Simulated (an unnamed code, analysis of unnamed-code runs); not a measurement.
# V_P under the (001) surface of Sr4P2O: energy against depth

Question: does neutral V_P prefer the (001) surface of Sr4P2O or the inside, and by how much? The same defect is put at one site in each of several layers from the top towards the middle of one slab. Model: a cell of 56 host atoms with 1 P taken out.

Method: plane-wave PAW DFT, PBE and LDA; a slab with vacuum, neutral defects, in the unnamed code.

### 1. The starting structure

The cell holds 55 atoms: 32 Sr, 15 P and 8 O. Cell: a = 9.629 Å, b = 9.629 Å, c = 27.000 Å, α = 90.0°, β = 90.0°, γ = 90.0°. It derives from Sr4P2O (space group I4/mmm), repeated 2×2×1. Vacuum lies along c. Nearest the centre at fractional (0.500, 0.488, 0.729): Sr16 at 3.14 Å, Sr28 at 3.16 Å, Sr1 at 3.16 Å, Sr4 at 3.20 Å, Sr31 at 3.20 Å, Sr3 at 3.33 Å, Sr42 at 3.74 Å, Sr14 at 3.75 Å.

As a file:

```xyz
55
Lattice="9.6285 0.0000 0.0000 0.0000 9.6285 0.0000 0.0000 0.0000 27.0000" Properties=species:S:1:pos:R:3
Sr    2.7205    2.3999   20.2415
Sr    4.8184    5.1174    6.7625
Sr    4.8177    2.3805   17.2909
Sr    2.4368    4.8132   17.5560
Sr    4.8253    4.5075   12.3443
Sr    2.1061    2.4086   14.6629
Sr    2.4165    4.7386    9.4535
Sr    4.8956    2.4037    9.1703
P     2.3171    2.4040    7.3162
P     4.8164    4.8981   15.3333
P     2.4906    2.4036   11.6757
O     2.4266    2.4058   17.7170
O     4.8240    4.8271    9.2887
Sr    2.0973    7.2233   20.2419
Sr    4.8208    9.3173    6.7616
Sr    4.8173    7.2475   17.8398
Sr    2.3831    9.6273   17.5488
Sr    4.8220    9.9304   12.3446
Sr    2.7173    7.2177   14.6616
Sr    2.4173    9.6978    9.4510
Sr    4.7555    7.2179    9.7115
P     2.5473    7.2197    7.3212
P     4.8180    9.7484   19.6827
P     4.8171    9.5286   15.3349
P     2.3079    7.2167   11.6720
O     2.3947    7.2209   17.7113
O     4.8245    9.6097    9.2937
Sr    6.9143    2.4068   20.2421
Sr    9.6344    4.5010    6.7617
Sr    9.6319    2.4319   17.8404
Sr    7.1983    4.8131   17.5498
Sr    9.6363    5.1152   12.3452
Sr    7.5322    2.4037   14.6602
Sr    7.2312    4.8821    9.4505
Sr    9.5697    2.4040    9.7094
P     7.3619    2.4040    7.3210
P     9.6315    4.9365   19.6822
P     9.6320    4.7133   15.3350
P     7.1220    2.4031   11.6715
O     7.2086    2.4060   17.7149
O     9.6386    4.7956    9.2910
Sr    7.5356    7.2171   20.2412
Sr    9.6328    9.9338    6.7627
Sr    9.6318    7.1956   17.2908
Sr    7.2520    9.6277   17.5549
Sr    9.6394    9.3227   12.3439
Sr    6.9195    7.2223   14.6647
Sr    7.2312    9.5542    9.4536
Sr    9.7099    7.2182    9.1715
P     7.1321    7.2191    7.3162
P     9.6327    9.5164   19.6840
P     9.6314    9.7149   15.3329
P     7.3046    7.2171   11.6764
O     7.2403    7.2197   17.7105
O     9.6389    9.6408    9.2923
```

The cell's shortest repeat is 9.6 Å.

### 2. The clean slab

The slab is cut stoichiometric, symmetric and without a dipole, at the in-plane lattice of the database's bulk structure, and all its atoms relax. Miller indices refer to pymatgen's conventional standard cell, whose axes can be ordered otherwise than in the space-group symbol.

File slab/input.yaml:

```yaml
crystal:
  lattice:
    - [4.814256, 0.0, 0.0]
    - [0.0, 4.814256, 0.0]
    - [0.0, 0.0, 27.0]
  atoms:
    - { symbol: Sr, position: [0.5, 0.5, 0.7518156] }
    - { symbol: Sr, position: [1.0, 1.0, 0.2481844] }
    - { symbol: Sr, position: [1.0, 0.5, 0.6481053] }
    - { symbol: Sr, position: [0.5, 1.0, 0.6481053] }
    - { symbol: Sr, position: [1.0, 1.0, 0.4556049] }
    - { symbol: Sr, position: [0.5, 0.5, 0.5443951] }
    - { symbol: Sr, position: [0.5, 1.0, 0.3518946] }
    - { symbol: Sr, position: [1.0, 0.5, 0.3518946] }
    - { symbol: P, position: [0.5, 0.5, 0.2718843] }
    - { symbol: P, position: [1.0, 1.0, 0.7281157] }
    - { symbol: P, position: [1.0, 1.0, 0.568095] }
    - { symbol: P, position: [0.5, 0.5, 0.431905] }
    - { symbol: O, position: [0.5, 0.5, 0.6481053] }
    - { symbol: O, position: [1.0, 1.0, 0.3518946] }
basis:
  ecutwfc: 420
  xc_grid: 2
hamiltonian:
  xc: pbe
kpoints:
  mp_grid: { grid: [2, 2, 1] }
scf:
  occupations: { method: fermi_dirac, width: 0.01 }
  max_iter: 80
relax:
  f_tol: 0.01
  max_steps: 100
  random_displacement: { amplitude: 0.03, seed: 4777 }
output:
  forces: true
  eigenvalues: true
```

Command:

```sh
> dft run input.yaml --threads 4 --pin off --max-ram 18841MiB --backend cpu --events-out ev --progress --plain --runs-dir out
```

Numbers of over 12 decimals in the logs are rounded to 6 here.

Log:

```text
[... repeated set-up lines and file paths are left out, and long positions are rounded to six places ...]
The last accepted step is kept in <dir> (removed where the run ends without a failure and the disk answers)
Engine: dft, aarch64-unknown-linux-gnu
Pseudopotentials: kind: paw
Pseudopotential: Sr, paw, valence charge 10, recommended cutoff 420 eV (normal), Sr.paw
Pseudopotential: P, paw, valence charge 5, recommended cutoff 420 eV (normal), P.paw
Pseudopotential: O, paw, valence charge 6, recommended cutoff 420 eV (normal), O.paw
Functional definition: PBE
  parameter kappa = 0.804
  parameter beta = 0.066725
  exchange = pbe_x(kappa = kappa, mu = beta*pi^2/3)
  correlation = pbe_c(beta = beta)
Crystal: 14 atoms, lattice volume = 625.781 Å³
Basis set: ecut = 420 eV, 12135 PW (Γ), exchange–correlation on 72×72×384 points (8 copies of the dense FFT grid, shifted against one another)
Bands: 70, of which v1, the nominal top of the filled ones, is band 56 counted from 1 (55 counted from 0)
Symmetry: 1 space group operations
k-points: 4
Non-local potential: Sr, projectors of the file, l = 0: 3, l = 1: 2, l = 2: 2
Non-local potential: P, projectors of the file, l = 0: 2, l = 1: 2, l = 2: 2
Non-local potential: O, projectors of the file, l = 0: 2, l = 1: 2, l = 2: 1
PAW form: soft (Blöchl's): semilocal exchange-correlation on the pseudo side does not see the compensation charge
PAW one-centre angular grid: Sr, 110 points (default); XC on 64 Gauss nodes
PAW one-centre angular grid: P, 110 points (default); XC on 64 Gauss nodes
PAW one-centre angular grid: O, 110 points (default); XC on 64 Gauss nodes
Initial density: superposition of atomic densities (neutral atoms: chi_scale 0, normalization atom), corrected by the library's trained network
Initial wavefunctions: pseudopotential atomic-orbital guess
Functional: x = pbe(κ = 0.804, μ = 0.219515), c = pbe(β = 0.066725)
SCF iter   1: F=—  HF=-32525.576381 eV  |F-HF|=—  |Δ(HF+E_count)|=         —  Δρ=2.64e-3  dr2=1.00e-1  ethr=1.77e-3  ⟨swp⟩=16.5  Hψ=2019  notcnv=0  defer=4
preconditioner: auto → Resta (q_TF=auto, 2.048 Å⁻¹)  ε∞=2.2  [insulator: Δε(μ)=1.261 eV  Ē_g=12.857 eV  σ=0.010 eV  W_gap=1.00  n_scr=96 (ndim 8)  ℏωp=14.2 eV  f_vac=0.377  D(μ)=0.00/eV (n_scr^D=0)  ε∞_Penn≈2.2  vacuum switching on, ρ_ref=1.2e-2 e/Å³]
SCF iter   2: F=—  HF=-32525.562804 eV  |F-HF|=—  |Δ(HF+E_count)|=   1.36e-2  Δρ=1.38e-3  dr2=1.45e-2  ethr=8.97e-5  ⟨swp⟩=3.5  Hψ=517  notcnv=0  defer=27
SCF iter   3: F=—  HF=-32525.563471 eV  |F-HF|=—  |Δ(HF+E_count)|=   6.67e-4  Δρ=6.50e-4  dr2=4.47e-3  ethr=1.29e-5  ⟨swp⟩=4.0  Hψ=393  notcnv=0  defer=27
SCF iter   4: F=—  HF=-32525.564072 eV  |F-HF|=—  |Δ(HF+E_count)|=   6.01e-4  Δρ=2.88e-4  dr2=1.14e-3  ethr=3.99e-6  ⟨swp⟩=3.5  Hψ=377  notcnv=0  defer=27
[...]
relax step   8: F+E_penalty+E_count = -32525.77266002 eV  Δ(F+E_penalty+E_count) = -1.327e-3 eV  max|allowed force component| = 4.648e-3 eV/Å  Δτ_max = 0.0170 Å  (7 SCF iters, accepted)
SCF converged after 7 iterations
Free energy (F): -32525.772660 eV
Harris-Foulkes:  -32525.772660 eV  (|F-HF|=2.56e-8)
Internal energy: -32525.772660 eV  (E = F + TS)
E sigma→0 (E₀):  -32525.772660 eV
Fermi energy:    3.730601 eV
--- Per-component energies (eV) ---
  E_band       = -1213.843721
  E_kinetic    = 2594.716325
  E_local      = -46157.626659  (includes V_loc(G=0)·N_el)
  E_nonlocal   = 1845.093035
  E_hartree    = 21331.435772
  E_xc         = -1784.434230
  E_vxc        = -1733.379381  (∫ρ·V_xc dr)
  E_paw        = -24149.750803  (= ΣΔE_a)
  E_vpaw       = -425.519028  (= ΣTr[D̂ρ^β])
  E_aug_tail   = 0.004864  (compensation charges beyond the density's cutoff)
  E_ewald      = 13794.789037
  E_smearing   = -0.000000  (= −TS)
  E_closure    = 0.000000  (closes the sum)
  Σ components = -32525.772660   (vs F -32525.772660, Δ=0.00e0)
--- Forces (eV/Å), atoms counted from 1 ---
  atom   1  Sr    -0.00060181    -0.00160791    -0.00022354
  atom   2  Sr    -0.00164529    -0.00055839     0.00022915
  atom   3  Sr    -0.00083202     0.00301089    -0.00246644
  atom   4  Sr    -0.00092437    -0.00424821     0.00128555
  atom   5  Sr    -0.00161583    -0.00252426     0.00223634
  atom   6  Sr    -0.00232913    -0.00167941    -0.00255115
  atom   7  Sr    -0.00416932    -0.00085785    -0.00139393
  atom   8  Sr     0.00305828    -0.00084548     0.00247030
  atom   9  P      0.00232997     0.00078720    -0.00192758
  atom  10  P      0.00068878     0.00232246     0.00189112
  atom  11  P      0.00446117     0.00123317    -0.00393611
  atom  12  P      0.00109677     0.00464697     0.00432288
  atom  13  O     -0.00079057     0.00106557    -0.00085121
  atom  14  O      0.00126821    -0.00075246     0.00089800
  max |Σ_I F_I| component: 1.66e-5 eV/Å
--- Band table (eV) ---
  k-point 0: bands = ["-32.3600", "-32.3434", "-32.2626", "-32.2624", [... 62 left out ...] "5.7040", "5.9210", "5.9292", "6.1075"]
  k-point 1: bands = ["-32.3518", "-32.3495", "-32.2613", "-32.2611", [... 62 left out ...] "6.8723", "6.9095", "7.0476", "7.1095"]
  [... further k-points left out ...]
--- Relaxed structure (8 steps of the walk, 7 accepted, 0 SCFs on fresh bases) ---
  F+E_penalty+E_count = -32525.77266002 eV   max|allowed force component| = 4.648e-3 eV/Å
  atoms:
    - { symbol: Sr, position: [0.495405, 0.466259, 0.751687] }
    - { symbol: Sr, position: [0.967960, 0.993611, 0.248502] }
    - { symbol: Sr, position: [0.996504, 0.517078, 0.651515] }
    - { symbol: Sr, position: [0.497607, 1.006399, 0.651123] }
    - { symbol: Sr, position: [0.971714, 0.984911, 0.457839] }
    - { symbol: Sr, position: [0.486392, 0.470212, 0.542354] }
    - { symbol: Sr, position: [0.508105, 0.995710, 0.349066] }
    - { symbol: Sr, position: [1.018807, 0.494657, 0.348676] }
    - { symbol: P, position: [0.536833, 0.495820, 0.271761] }
    - { symbol: P, position: [0.997739, 1.035111, 0.728430] }
    - { symbol: P, position: [1.000757, 1.032616, 0.568524] }
    - { symbol: P, position: [0.534465, 0.498747, 0.431667] }
    - { symbol: O, position: [0.496559, 0.507487, 0.660881] }
    - { symbol: O, position: [1.009189, 0.994710, 0.339307] }
```

Run time: 30 s. Hardware: 4 threads of Arm Neoverse V1, shared host; peak memory 1.1 GiB; 1.9 min of CPU time.

Step by step:

| step | energy less that of the first step (eV) | largest force component (eV/Å) |
| --- | --- | --- |
| 1 | 0.0000 | 0.3322 |
| 2 | 0.0468 | 0.4785 |
| 3 | -0.0908 | 0.2823 |
| 4 | -0.1432 | 0.1684 |
| 5 | -0.1736 | 0.0773 |
| 6 | -0.1903 | 0.0460 |
| 7 | -0.2066 | 0.0182 |
| 8 | -0.2079 | 0.0046 |

Relaxation step 2 was tried and not accepted.

The atoms that moved most (Å, from the sites as typed, ahead of the random displacement, the mean shift of all atoms taken out):

| atom | dx | dy | dz | length |
| --- | --- | --- | --- | --- |
| O14 | 0.038 | -0.023 | -0.342 | 0.345 |
| O13 | -0.023 | 0.038 | 0.342 | 0.345 |
| P10 | -0.017 | 0.171 | 0.006 | 0.172 |
| P9 | 0.171 | -0.018 | -0.006 | 0.172 |
| Sr5 | -0.142 | -0.070 | 0.058 | 0.169 |
| Sr6 | -0.072 | -0.141 | -0.058 | 0.168 |
| Sr2 | -0.160 | -0.028 | 0.006 | 0.163 |
| Sr1 | -0.028 | -0.160 | -0.006 | 0.163 |

The relaxed structure:

```xyz
14
Lattice="4.8143 0.0000 0.0000 0.0000 4.8143 0.0000 0.0000 0.0000 27.0000" Properties=species:S:1:pos:R:3
Sr    2.3850    2.2447   20.2956
Sr    4.6600    4.7835    6.7096
Sr    4.7974    2.4893   17.5909
Sr    2.3956    4.8451   17.5803
Sr    4.6781    4.7416   12.3617
Sr    2.3416    2.2637   14.6436
Sr    2.4461    4.7936    9.4248
Sr    4.9048    2.3814    9.4143
P     2.5845    2.3870    7.3376
P     4.8034    4.9833   19.6676
P     4.8179    4.9713   15.3502
P     2.5730    2.4011   11.6550
O     2.3906    2.4432   17.8438
O     4.8585    4.7888    9.1613
```

With the common shift taken out, atoms move by up to 0.35 Å from the bulk-cut sites, and by up to 0.34 Å along the normal.

On a dense mesh the slab's energy differs by 53 meV an atom, so the supercells take one more k-point along each vector.

### 3. Does the supercell reconstruct?

The clean supercell is relaxed from displaced atoms, since a reconstruction that only the larger cell allows would otherwise be counted to the defect.

File pristine.relax/input.yaml:

```yaml
crystal:
  lattice:
    - [9.628512, 0.0, 0.0]
    - [0.0, 9.628512, 0.0]
    - [0.0, 0.0, 27.0]
  atoms:
    - { symbol: Sr, position: [0.24770275, 0.23312974, 0.75168748] }
    - { symbol: Sr, position: [0.4839798, 0.49680547, 0.2485025] }
    - { symbol: Sr, position: [0.49825191, 0.25853913, 0.65151507] }
    - { symbol: Sr, position: [0.24880372, 0.50319973, 0.6511232] }
[... 46 atom lines left out ...]
    - { symbol: P, position: [0.76841665, 0.7479102, 0.27176148] }
    - { symbol: P, position: [0.99886943, 1.01755541, 0.72842959] }
    - { symbol: P, position: [1.00037862, 1.01630819, 0.56852417] }
    - { symbol: P, position: [0.76723231, 0.74937361, 0.43166658] }
    - { symbol: O, position: [0.74827961, 0.75374337, 0.66088083] }
    - { symbol: O, position: [1.00459441, 0.997355, 0.33930653] }
basis:
  ecutwfc: 420
  xc_grid: 2
hamiltonian:
  xc: pbe
kpoints:
  mp_grid: { grid: [2, 2, 1] }
scf:
  occupations: { method: fermi_dirac, width: 0.01 }
  max_iter: 80
output:
  forces: true
relax:
  f_tol: 0.015
  max_steps: 80
  random_displacement: { amplitude: 0.05, seed: 4786 }
```

Log:

```text
[...]
Crystal: 56 atoms, lattice volume = 2503.123 Å³
Basis set: ecut = 420 eV, 48823 PW (Γ), exchange–correlation on 144×144×384 points (8 copies of the dense FFT grid, shifted against one another)
Bands: 280, of which v1, the nominal top of the filled ones, is band 224 counted from 1 (223 counted from 0)
Symmetry: 1 space group operations
k-points: 4
[...]
SCF iter   1: F=—  HF=-130105.644488 eV  |F-HF|=—  |Δ(HF+E_count)|=         —  Δρ=1.57e-3  dr2=2.96e-1  ethr=1.77e-3  ⟨swp⟩=14.2  Hψ=8047  notcnv=0  defer=54
[...]
SCF iter   8: F=-130105.618735 eV  HF=-130105.618735 eV  |F-HF|=2.21e-9  |Δ(HF+E_count)|=   8.79e-7  Δρ=3.92e-6  dr2=7.40e-7  ethr=1.26e-9  ⟨swp⟩=4.8  Hψ=3443  notcnv=0
SCF 1 converged in 8 iterations: F = -130105.618735 eV  dr2 = 7.40e-7
[...]
- { symbol: P, position: [0.264429, 0.750214, 0.271029] }
    - { symbol: P, position: [0.500258, 1.012840, 0.728862] }
    - { symbol: P, position: [0.500165, 0.990010, 0.567832] }
    - { symbol: P, position: [0.239570, 0.749901, 0.432169] }
    - { symbol: O, position: [0.248584, 0.750337, 0.655849] }
    - { symbol: O, position: [0.500936, 0.998433, 0.344085] }
[...]
- { symbol: O, position: [0.748545, 0.250270, 0.655982] }
    - { symbol: O, position: [1.000916, 0.498448, 0.343985] }
[...]
- { symbol: Sr, position: [1.001002, 0.968624, 0.457055] }
    - { symbol: Sr, position: [0.718521, 0.750482, 0.543011] }
    - { symbol: Sr, position: [0.750890, 0.992675, 0.350008] }
    - { symbol: Sr, position: [1.008321, 0.750060, 0.339560] }
    - { symbol: P, position: [0.740595, 0.750150, 0.270843] }
    - { symbol: P, position: [1.000304, 0.988742, 0.728909] }
    - { symbol: P, position: [1.000172, 1.009360, 0.567759] }
    - { symbol: P, position: [0.758510, 0.749940, 0.432334] }
    - { symbol: O, position: [0.751832, 0.750215, 0.655819] }
    - { symbol: O, position: [1.000952, 1.001661, 0.344033] }
[key lines of the parts left out:]
SCF converged after 7 iterations
Free energy (F): -130106.541111 eV
Fermi energy:    3.658669 eV
```

It took 13 min on 4 threads; peak memory 11 GiB.

Atoms end at most 0.40 Å from the small cell's positions: the larger cell lets the slab distort, and the defects are built on the new structure.

(Part 1 of 3 ends here.)

[Logs are printed without paths, hosts, clocks, repeated set-up lines and the standing remarks that a program may print on its own settings, such as how far it seeks lower states.]

[Hosts, paths, dates, database ids (printed as entryN), source tags and the programs' standing remarks are cut or masked in the printed files.]

[Maps of the electrostatic potential energy from the unnamed code leave out the sawtooth potential of an applied field or a dipole correction, so their vacuum need not be flat.]
